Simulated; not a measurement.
**What other settings do to the phonons of SrC2 (R-3m)**

Aim: a phonon run on SrC2 (R-3m) at the usual settings, then tests of other inputs against it.

Calculated with an electronic-structure code; DFT r2SCAN, scalar-relativistic, plane waves, PAW.

## Step 1: Set-up

It takes space group R-3m (No. 166, trigonal). The conventional cell has a = 4.993 Å, b = 4.993 Å, c = 6.924 Å, α = 90.00°, β = 90.00°, γ = 120.00°. Nearest to Sr lie 14 C at 2.83 to 3.39 Å. C has 4 C at 1.26 to 3.07 Å and 7 Sr at 2.83 to 3.39 Å nearest. Farther neighbours are not listed.

## Step 2: Zone-centre response

The cell comes from relaxations at this level that are not shown. The zone centre comes first: it holds the modes that light can see, as far as symmetry allows. The response to a homogeneous field gives the Born charges and the dielectric tensor.

Contents of input.yaml:

```yaml
crystal:
  lattice:
    - [2.496562581, 1.4413910782, 2.3079803026]
    - [-2.496562581, 1.4413910782, 2.3079803026]
    - [0.0, -2.8827821563, 2.3079803026]
  atoms:
    - { symbol: Sr, position: [0.0, 0.0, 0.0] }
    - { symbol: C, position: [0.5906981831, 0.5906981831, 0.5906981831] }
    - { symbol: C, position: [0.4093018169, 0.4093018169, 0.4093018169] }
kpoints:
  mp_grid: { grid: [9, 9, 9] }
hamiltonian:
  xc: r2scan
scf:
  occupations: { method: fixed }
output:
  eigenvalues: true
phonons:
  method: dfpt
  dielectric: true
  rigid_motions: translations
```

Command:

```console
dft run input.yaml --threads 4 --pin off --max-ram 7168MiB --backend cpu --events-out ev --progress --plain --runs-dir out
```

Numbers of over 12 decimals in the logs are rounded to 6 here.

What it wrote:

```text
Engine: dft, aarch64-unknown-linux-gnu
Pseudopotentials: kind: paw
Pseudopotential: Sr, paw, valence charge 10, recommended cutoff 500 eV (meta_gga), Sr.paw
Pseudopotential: C, paw, valence charge 4, recommended cutoff 500 eV (meta_gga), C.paw
Functional definition: r2SCAN
  parameter k0 = 0.174
  parameter k1 = 0.065
  parameter a1 = 4.9479
  exchange = r2scan_x(k0 = k0, k1 = k1, a1 = a1)
  correlation = r2scan_c
Crystal: 3 atoms, lattice volume = 49.832 Å³
Basis set: ecut = 500 eV, 1287 PW (Γ), exchange–correlation on 162×162×162 points (216 copies of the dense FFT grid, shifted against one another)
Bands: 13, of which v1, the nominal top of the filled ones, is band 9 counted from 1 (8 counted from 0)
Symmetry: 12 space group operations
k-points: 205 of 729 (irreducible under 2 space group operations, time reversal used)
Non-local potential: Sr, projectors of the file, l = 0: 3, l = 1: 2, l = 2: 2
Non-local potential: C, projectors of the file, l = 0: 2, l = 1: 2, l = 2: 1
PAW form: soft (Blöchl's): semilocal exchange-correlation on the pseudo side does not see the compensation charge
PAW frozen core: Sr, regenerated for the run's functional (the file was generated under x = pbe(κ = 0.804, μ = 0.219515), c = pbe(β = 0.066725))
PAW frozen core: C, regenerated for the run's functional (the file was generated under x = pbe(κ = 0.804, μ = 0.219515), c = pbe(β = 0.066725))
PAW one-centre angular grid: Sr, 302 points (default); XC on 160 Gauss nodes
PAW one-centre angular grid: C, 302 points (default); XC on 239 of its mesh's 2573 points in the sphere
Initial density: superposition of atomic densities (neutral atoms: chi_scale 0, normalization atom), corrected by the library's trained network
Initial wavefunctions: pseudopotential atomic-orbital guess
Functional: x = r2scan, c = r2scan; τ floored in thin density (d = 2e-4 eV/Å³)
SCF iter   1: F=—  HF=-4058.419219 eV  |F-HF|=—  |Δ(HF+E_count)|=         —  Δρ=5.63e-3  dr2=2.49e-2  dr2_τ=3.21e-1  ethr=1.77e-3  ⟨swp⟩=5.1  Hψ=15660  notcnv=0  defer=246
preconditioner: auto → none  [insulator: Δε(μ)=2.199 eV  Ē_g=14.634 eV  n_scr=6 (ndim 8)  ℏωp=21.0 eV  f_vac=0.000  ε∞_Penn≈3.1]
SCF iter   2: F=—  HF=-4058.453392 eV  |F-HF|=—  |Δ(HF+E_count)|=   3.42e-2  Δρ=4.00e-3  dr2=4.01e-3  dr2_τ=9.07e-4  ethr=1.38e-4  ⟨swp⟩=3.2  Hψ=6551  notcnv=0  defer=407
SCF iter   3: F=—  HF=-4058.451637 eV  |F-HF|=—  |Δ(HF+E_count)|=   1.76e-3  Δρ=1.68e-3  dr2=6.47e-4  dr2_τ=8.47e-5  ethr=2.23e-5  ⟨swp⟩=2.0  Hψ=3839  notcnv=0  defer=410
SCF iter   4: F=—  HF=-4058.451321 eV  |F-HF|=—  |Δ(HF+E_count)|=   3.15e-4  Δρ=6.23e-4  dr2=9.60e-5  dr2_τ=4.21e-6  ethr=3.59e-6  ⟨swp⟩=2.2  Hψ=3144  notcnv=0  defer=410
SCF iter   5: F=—  HF=-4058.451257 eV  |F-HF|=—  |Δ(HF+E_count)|=   6.46e-5  Δρ=1.02e-4  dr2=3.05e-6  dr2_τ=3.56e-7  ethr=5.33e-7  ⟨swp⟩=2.8  Hψ=4610  notcnv=0  defer=273
SCF iter   6: F=—  HF=-4058.451254 eV  |F-HF|=—  |Δ(HF+E_count)|=   2.21e-6  Δρ=1.51e-5  dr2=5.34e-8  dr2_τ=7.68e-9  ethr=1.70e-8  ⟨swp⟩=2.4  Hψ=4438  notcnv=0  defer=22
SCF iter   7: F=—  HF=-4058.451254 eV  |F-HF|=—  |Δ(HF+E_count)|=   3.75e-7  Δρ=1.81e-6  dr2=8.69e-10  dr2_τ=2.27e-10  ethr=2.97e-10  ⟨swp⟩=2.2  Hψ=4389  notcnv=0  defer=10
SCF iter   8: F=-4058.451254 eV  HF=-4058.451254 eV  |F-HF|=1.00e-11  |Δ(HF+E_count)|=  2.18e-11  Δρ=3.45e-7  dr2=2.83e-11  dr2_τ=4.24e-12  ethr=1.00e-12  ⟨swp⟩=11.5  Hψ=20810  notcnv=0
SCF 1 converged in 8 iterations: F = -4058.451254 eV  dr2 = 2.83e-11
  greatest PAW one-centre occupation: 0.988 electrons in one spin orbital (limit 2), on the Sr atom at site 0 (counted from 0), in its partial waves of l = 0
NSCF: frozen V_eff on 10 k-points
DFPT response loops at Γ: preconditioner auto → none (the input reference at scf.mixing.eps_inf says where Resta's filter doesn't serve); β = 0.50; Broyden in place of MSR1
── the response to a field inside a basis, on 10×10×10 k-points: an SCF that follows is theirs, and a resumed run solves both again ──
Bands: 10, of which v1, the nominal top of the filled ones, is band 9 counted from 1 (8 counted from 0)
k-points: 110 of 1000
Initial density: handed on by an earlier stage of this run
Initial wavefunctions: pseudopotential atomic-orbital guess (no wavefunctions were taken with the density)
Eigensolver: Dense (110 Hₖ)
SCF iter   1: F=—  HF=-4058.447283 eV  |F-HF|=—  |Δ(HF+E_count)|=         —  Δρ=9.93e-5  dr2=8.53e-7  dr2_τ=2.65e-6  ethr=1.00e-1
preconditioner: auto → none  [insulator: Δε(μ)=2.337 eV  Ē_g=12.905 eV  n_scr=6 (ndim 8)  ℏωp=21.0 eV  f_vac=0.000  ε∞_Penn≈3.7]
SCF iter   2: F=—  HF=-4058.447285 eV  |F-HF|=—  |Δ(HF+E_count)|=   1.81e-6  Δρ=4.98e-5  dr2=2.08e-7  dr2_τ=1.02e-7  ethr=4.74e-9
SCF iter   3: F=-4058.447285 eV  HF=-4058.447285 eV  |F-HF|=1.22e-8  |Δ(HF+E_count)|=   4.86e-7  Δρ=5.36e-6  dr2=1.88e-8  dr2_τ=2.47e-9  ethr=1.15e-9
SCF 1 converged in 3 iterations: F = -4058.447285 eV  dr2 = 1.88e-8
DFPT response loops at Γ: mixed as the last ones told, above
SCF converged after 8 iterations
Free energy (F): -4058.451254 eV
Harris-Foulkes:  -4058.451254 eV  (|F-HF|=1.00e-11)
Internal energy: -4058.451254 eV  (E = F + TS)
E sigma→0 (E₀):  -4058.451254 eV
Fermi energy:    6.420399 eV
--- Per-component energies (eV) ---
  E_band       = -97.299182
  E_kinetic    = 418.503726
  E_local      = -795.798240  (includes V_loc(G=0)·N_el)
  E_nonlocal   = 256.678837
  E_hartree    = 183.596101
  E_xc         = -257.121847
  E_vxc        = -306.542704  (∫ρ·V_xc dr)
  E_paw        = -2916.450288  (= ΣΔE_a)
  E_vpaw       = -53.774368  (= ΣTr[D̂ρ^β])
  E_aug_tail   = 0.000006  (compensation charges beyond the density's cutoff)
  E_vtau       = 16.441454  (kinetic-family band-sum trace: ∫τ·v_τ [+ j·A + Jᵃ·Aᵃ] dr)
  E_ewald      = -947.663965
  E_core_change = -0.195584  (= ΣΔE_core)
  E_smearing   = -0.000000  (= −TS)
  E_closure    = 0.000000  (closes the sum)
  Σ components = -4058.451254   (vs F -4058.451254, Δ=0.00e0)
--- Band table (eV; the first three rows and the last of 205) ---
  k-point 0: bands = [... 5 lower, 3.7795, 3.9936, 5.6885, 5.6885, 8.5827, 8.5827, 13.1948, 13.1948]
  k-point 1: bands = [... 5 lower, 3.3394, 4.2486, 5.5795, 5.6604, 8.7027, 9.0701, 13.0642, 13.3190]
  k-point 2: bands = [... 5 lower, 2.6847, 4.4637, 5.4374, 5.5885, 9.0561, 10.2040, 12.6841, 13.5853]
  k-point 204: bands = [... 5 lower, 1.2914, 3.4482, 3.4727, 6.3569, 12.3344, 12.6160, 14.5367, 15.0232]
--- Phonons (Γ-DFPT): 4 representative perturbations + reference, on 205 of 729 k-points (Σ response iterations 25) ---
  k mesh reduced under 2 symmetry operations, with k and −k counted as one. Each operation leaves every solved perturbation unchanged. A smaller set is not considered because the functional reads the kinetic-energy density
  ASR residual: 2.467e-4 → 0.000e0 eV/Å²; symmetrization residual: 1.985e-6 eV/Å²
  ASR residual per site (eV/Å²): 2.47e-4 1.78e-4 1.78e-4
  Γ frequencies (cm⁻¹): 0.00 0.00 0.00 148.13 148.13 210.68 332.77 332.77 1877.68
  ε∞ (high-frequency dielectric tensor):
        3.916688     0.000000     0.000000
       -0.000000     3.916688     0.000000
        0.000000     0.000000     4.880826
  ε⁰ (static dielectric tensor: ions relaxed, cell fixed):
       19.241143    -0.000000    -0.000000
       -0.000000    19.241143    -0.000000
       -0.000000    -0.000000    12.319180
  ε⁰ − ε∞ (ionic part):
       15.324455    -0.000000    -0.000000
       -0.000000    15.324455    -0.000000
       -0.000000    -0.000000     7.438354
  softest optical mode at Γ: 148.13 cm⁻¹; the repairs (sum rule, projections) moved no ω² at Γ by more than (2.11 cm⁻¹)²
  Born effective charges Z* (e; rows j = field, columns β = displacement):
    site 0:
         2.53385   -0.00000   -0.00000
         0.00000    2.53385   -0.00000
         0.00000   -0.00000    2.51075
    site 1:
        -1.26693    0.00000   -0.00000
         0.00000   -1.26693    0.00000
        -0.00000    0.00000   -1.25538
    site 2:
        -1.26693    0.00000    0.00000
         0.00000   -1.26693    0.00000
         0.00000    0.00000   -1.25538
  Z* charge neutrality: 4.185e-4 e pre-enforcement
  solved inside a basis spanned on kpoints, on 10×10×10 k-points, its susceptibility summed on 14×14×14: ε∞ is read to err by 1.3e-2, Z* by 1.1e-2 e (field_mesh: kpoints solves on kpoints); Z* is corrected for what the basis lacks
  optical modes at Γ without the LO–TO term, one row a degenerate level:
      ω (cm⁻¹)  modes    IR ((D/Å)²/amu)
        148.13      2            15.7134
        210.68      1             7.7141
        332.77      2             0.0000
       1877.68      1             0.0000
  optical modes at Γ + LO–TO along q̂ = [1.0000, 0.0000, 0.0000]:
      ω (cm⁻¹)  modes    IR ((D/Å)²/amu)
        148.13      1             7.8567
        210.68      1             7.7141
        328.33      1             7.8567
        332.77      2             0.0000
       1877.68      1             0.0000
  optical modes at Γ + LO–TO along q̂ = [0.0000, 1.0000, 0.0000]:
      ω (cm⁻¹)  modes    IR ((D/Å)²/amu)
        148.13      1             7.8567
        210.68      1             7.7141
        328.33      1             7.8567
        332.77      2             0.0000
       1877.68      1             0.0000
  optical modes at Γ + LO–TO along q̂ = [0.0000, 0.0000, 1.0000]:
      ω (cm⁻¹)  modes    IR ((D/Å)²/amu)
        148.13      2            15.7134
        332.77      2             0.0000
        334.71      1             7.7141
       1877.68      1             0.0000
```

Wall time 2 min (4 threads of Arm Neoverse V1, shared host); peak memory 1.7 GiB; 7.7 min of CPU time.

Numbers from this step:

* gap on the k-mesh: 2.162 eV
* volume per atom: 16.61 Å³
* sum-rule residual before enforcement: 2.47e-4 eV/Å²
* miss of the charge sum rule: 4.19e-4 e
* estimated error of the dielectric tensor: 0.01326
* estimated error of the Born charges: 0.01082 e
* point group: -3m
* highest optical mode at the zone centre (no LO-TO term): 1878 cm⁻¹
* lowest optical zone-centre mode: 148.1 cm⁻¹
* mean high-frequency dielectric constant: 4.238
* largest Born charge (third of the trace): 2.526 e
* mean static dielectric constant: 16.93
* top of the zone-centre spectrum with the field: 1878 cm⁻¹

Without the LO-TO term. Patterns of degenerate modes are one choice out of their space. Modes at Γ, with each element's share of the kinetic energy:

| mode | frequency (cm⁻¹) | symmetry | Sr % | C % |
| --- | --- | --- | --- | --- |
| 1 | 0.0 | acoustic | 78 | 22 |
| 2 | 0.0 | acoustic | 78 | 22 |
| 3 | 0.0 | acoustic | 78 | 22 |
| 4 | 148.1 | Eu | 22 | 78 |
| 5 | 148.1 | Eu | 22 | 78 |
| 6 | 210.7 | A2u | 22 | 78 |
| 7 | 332.8 | Eg | 0 | 100 |
| 8 | 332.8 | Eg | 0 | 100 |
| 9 | 1877.7 | A1g | 0 | 100 |

Displacements in mode 4 (148.1 cm⁻¹), the largest set to 1:
```
Sr1 -0.27  0.00  0.00
C2   1.00  0.00  0.00
C3   1.00  0.00  0.00
```

Displacements in mode 9 (1877.7 cm⁻¹), the largest set to 1:
```
Sr1  0.00  0.00  0.00
C2   0.00  0.00 -1.00
C3   0.00  0.00  1.00
```

Before it was imposed, the acoustic sum rule was missed by 2.5e-4 eV/Å² and the charge sum rule by 4.2e-4 e. Small misses are needed for a sound result but don't prove that mesh and cutoff are converged. The lowest optical mode is real, 148 cm⁻¹.

## Step 3: Response at finite wavevector

Stability and thermal properties need the whole zone. Linear response on a 3×3×3 q mesh gives force constants as far as a supercell of that size would, and the tensors from the zone-centre run are typed in so that the long-range dipole term is interpolated apart.

input.yaml, the sections that differ from step 2:

```yaml
phonons:
  method: dfpt
  qmesh: [3, 3, 3]
  temperatures: { t_max: 1000, t_step: 50 }
  qpath:
    path:
      - [[0.0, 0.0, 0.0], [0.5, 0.5, 0.5], [0.57331247, 0.42668753, 0.5]]
      - [[0.5, -0.42668753, 0.42668753], [0.5, 0.0, 0.0], [0.0, 0.0, 0.0], [0.46334377, -0.46334377, 0.0]]
      - [[0.53665623, 0.0, 0.46334377], [0.5, 0.0, 0.5], [0.0, 0.0, 0.0]]
    npoints: 10
  non_analytic_term:
    high_frequency_dielectric_tensor: [[3.9167, 0.0, 0.0], [0.0, 3.9167, 0.0], [0.0, 0.0, 4.8808]]
    born_effective_charges:
      - { species: Sr, tensor: [[2.5339, 0.0, 0.0], [0.0, 2.5339, 0.0], [0.0, 0.0, 2.5108]] }
      - { species: C, tensor: [[-1.2669, 0.0, 0.0], [0.0, -1.2669, 0.0], [0.0, 0.0, -1.2554]] }
      - { species: C, tensor: [[-1.2669, 0.0, 0.0], [0.0, -1.2669, 0.0], [0.0, 0.0, -1.2554]] }
    source: "zone-centre run at this cell"
# crystal, kpoints, hamiltonian, scf, output: as in step 2
```

What it wrote:

```text
Warning: phonons: the dynamical matrix that this run interpolates holds no multipole term above the dipole-dipole one, and a site of this crystal is no centre of inversion, so its interpolated transverse optical and acoustic branches and sound speeds can stay off near Gamma, and the density of states and the thermodynamics with them. What a run solves at a wave vector of phonons.qpoints, Gamma apart, where the deck admits one, is free of this, and under fd what a larger phonons.supercell samples
[...]
Crystal: 3 atoms, lattice volume = 49.832 Å³
Basis set: ecut = 500 eV, 1287 PW (Γ), exchange–correlation on 162×162×162 points (216 copies of the dense FFT grid, shifted against one another)
Bands: 13, of which v1, the nominal top of the filled ones, is band 9 counted from 1 (8 counted from 0)
Symmetry: 12 space group operations
k-points: 205 of 729 (irreducible under 2 space group operations, time reversal used)
[...]
SCF iter   1: F=—  HF=-4058.419219 eV  |F-HF|=—  |Δ(HF+E_count)|=         —  Δρ=5.63e-3  dr2=2.49e-2  dr2_τ=3.21e-1  ethr=1.77e-3  ⟨swp⟩=5.1  Hψ=15660  notcnv=0  defer=246
[...]
SCF iter   9: F=-4058.451254 eV  HF=-4058.451254 eV  |F-HF|=0.00e0  |Δ(HF+E_count)|=  1.14e-11  Δρ=8.78e-8  dr2=1.84e-12  dr2_τ=2.52e-13  ethr=1.00e-12  ⟨swp⟩=9.7  Hψ=18338  notcnv=0
SCF 1 converged in 9 iterations: F = -4058.451254 eV  dr2 = 1.84e-12
[...]
NSCF: frozen V_eff on 85 k-points
[...]
DFPT response loops at q = (0, 0, 0.333333) (fractional): preconditioner auto → Resta (q_TF=auto, 2.302 Å⁻¹)  ε∞=5.3 (no band partly filled); β = 1.00, the filter's whole step (`scf.mixing.beta` (0.50) is not read by the response loops at its default; to damp them type it under 1.00, their step now; it binds the ground state too); Broyden in place of MSR1
[...]
SCF converged after 9 iterations
Free energy (F): -4058.451254 eV
[...]
Internal energy: -4058.451254 eV  (E = F + TS)
E sigma→0 (E₀):  -4058.451254 eV
Fermi energy:    6.420402 eV
[...]
--- Band table (eV; the first three rows and the last of 205) ---
  k-point 0: bands = [... 5 lower, 3.7795, 3.9936, 5.6885, 5.6885, 8.5827, 8.5827, 13.1948, 13.1948]
  k-point 1: bands = [... 5 lower, 3.3394, 4.2486, 5.5795, 5.6604, 8.7027, 9.0701, 13.0642, 13.3190]
  k-point 2: bands = [... 5 lower, 2.6847, 4.4637, 5.4374, 5.5885, 9.0561, 10.2040, 12.6841, 13.5853]
  k-point 204: bands = [... 5 lower, 1.2914, 3.4482, 3.4727, 6.3569, 12.3344, 12.6160, 14.5367, 15.0232]
[...]
ASR residual: 2.441e-4 → 0.000e0 eV/Å²; symmetrization residual: 2.011e-6 eV/Å²
  ASR residual per site (eV/Å²): 3.77e-5 2.44e-4 2.44e-4
  Γ frequencies (cm⁻¹): 0.00 0.00 0.00 148.13 148.13 210.68 332.77 332.77 1877.68
--- Phonons (arbitrary-q DFPT): 6 irreducible q on the 3×3×3 mesh ---
  q = [0.0000, 0.0000, 0.0000] (star 1, of the zone-centre solve; hermiticity 5.06e-8, symmetrization 8.46e-9): 0.00 0.00 0.00 148.13 148.13 210.68 332.77 332.77 1877.68
  q = [0.0000, 0.0000, 0.3333] (star 6, 6 solved perturbations on 405 of 729 k-point pairs; hermiticity 9.20e-8, symmetrization 3.37e-12): 39.50 68.64 134.27 139.13 198.53 307.04 324.61 332.38 1880.17
  q = [0.0000, 0.3333, 0.3333] (star 6, 4 solved perturbations in 2268 linear systems a pass and spin channel, the states on 729 of 729 k-point pairs; hermiticity 5.42e-8, symmetrization 5.15e-11): 57.93 107.89 132.19 162.05 212.88 272.55 311.00 327.37 1882.43
[...]
sum rule: each row above includes the acoustic sum rule's correction from the zone centre's row sums; it moved no ω² by more than (2.35 cm⁻¹)²
  mesh force constants: q→R imaginary residual 0.00e0; ASR residual 2.441e-4 → 0.000e0 eV/Å²; symmetrization residual 2.859e-15 eV/Å²
  interpolated dispersion: 74 rows × 9 modes
  density of states and harmonic sums: on the 18×18×18 q-mesh, interpolated from the force constants of a 3×3×3 supercell (with the dipole–dipole term of supplied tensors)
  largest difference from the sums on the solved wave vectors: F 1.63e-2 eV, S 2.59e-5 and C_V 9.49e-6 eV/K
  zero-point energy: 0.214894 eV/cell   skipped modes (ω ≤ 0): 3   left out of the sums: 5.72e-5 of the cell's modes: C_V's classical limit lies that fraction below 3 k_B per atom; for a crystal, a wire or a layer, F and S can be off by more, and a phonons.interpolated_qmesh denser along its periods is the remedy for the sampling
```

Run time: 15 min. Hardware: 4 threads; peak memory 2.4 GiB.

Numbers from this step:

- sum-rule residual before enforcement: 2.44e-4 eV/Å²
- lowest frequency on the path: 0 cm⁻¹
- highest frequency on the path or at a solved wavevector: 1888 cm⁻¹
- mean frequency: 385.2 cm⁻¹
- Debye temperature (second moment): 1227 K
- logarithmic mean frequency: 223.6 cm⁻¹
- lowest mode on the q mesh (acoustic modes at Γ apart): 39.31 cm⁻¹
- zero-point energy per atom: 71.63 meV
- heat capacity at 300 K: 20.33 J/(mol atoms K)
- vibrational entropy at 300 K: 27.51 J/(mol atoms K)
- edges of the widest gap between branches, on path and mesh: 346.3, 1878 cm⁻¹

Frequencies (cm⁻¹) solved at each irreducible wavevector; negative means imaginary. Frequencies by wavevector, by row:

| q in reciprocal lattice units | star | mode 1 | mode 2 | mode 3 | mode 4 | mode 5 | mode 6 | mode 7 | mode 8 | mode 9 |
| --- | --- | --- | --- | --- | --- | --- | --- | --- | --- | --- |
| 0 0 0 | 1 | 0 | 0 | 0 | 148.1 | 148.1 | 210.7 | 332.8 | 332.8 | 1878 |
| 0 0 0.3333 | 6 | 39.5 | 68.6 | 134.3 | 139.1 | 198.5 | 307 | 324.6 | 332.4 | 1880 |
| 0 0.3333 0.3333 | 6 | 57.9 | 107.9 | 132.2 | 162.1 | 212.9 | 272.6 | 311 | 327.4 | 1882 |
| 0 0.3333 -0.3333 | 6 | 39.3 | 113.5 | 126.7 | 134.8 | 226.9 | 276.3 | 285.4 | 342.7 | 1883 |
| 0.3333 0.3333 0.3333 | 2 | 106 | 106 | 143.4 | 210.3 | 210.3 | 239.9 | 304.2 | 304.2 | 1886 |
| 0.3333 0.3333 -0.3333 | 6 | 104.7 | 114 | 138.4 | 199.5 | 225.8 | 260.5 | 301.4 | 309.3 | 1885 |

Symmetry leaves 6 wavevectors to solve. The lowest mode among them, the acoustic zeros apart, lies at q = (0, 0.333, -0.333) and is real, 39.3 cm⁻¹.

## Step 4: Test: Raman on, field off

The change under test: Raman on, field off. Against the base run the input also has no q mesh and a cap on SCF iterations.

input.yaml, the sections that differ from step 3:

```yaml
scf:
  occupations: { method: fixed }
  max_iter: 90
phonons:
  method: dfpt
  dielectric: false
  raman: true
# crystal, kpoints, hamiltonian, output: as in step 3
```

What it wrote:

```text
Error: invalid value for `phonons.raman`: set without dielectric: true under method: dfpt — Raman tensors are formed of the response to a field; remove raman, or set dielectric: true
```

Run time: 0.02 s. Hardware: 4 threads; peak memory 0.031 GiB.

The program refused the input before any cycle.

The program's message: “Error: invalid value for `phonons.raman`: set without dielectric: true under method: dfpt — Raman tensors are formed of the response to a field; remove raman, or set dielectric: true”

The fault put into the input: Raman tensors without the field response.

[end of part 1 of 3]

[Logs are printed without paths, hosts, clocks, repeated set-up lines and the standing remarks that a program may print on its own settings, such as how far it seeks lower states.]

[Hosts, paths, dates, database ids (printed as entryN), source tags and the programs' standing remarks are cut or masked in the printed files.]
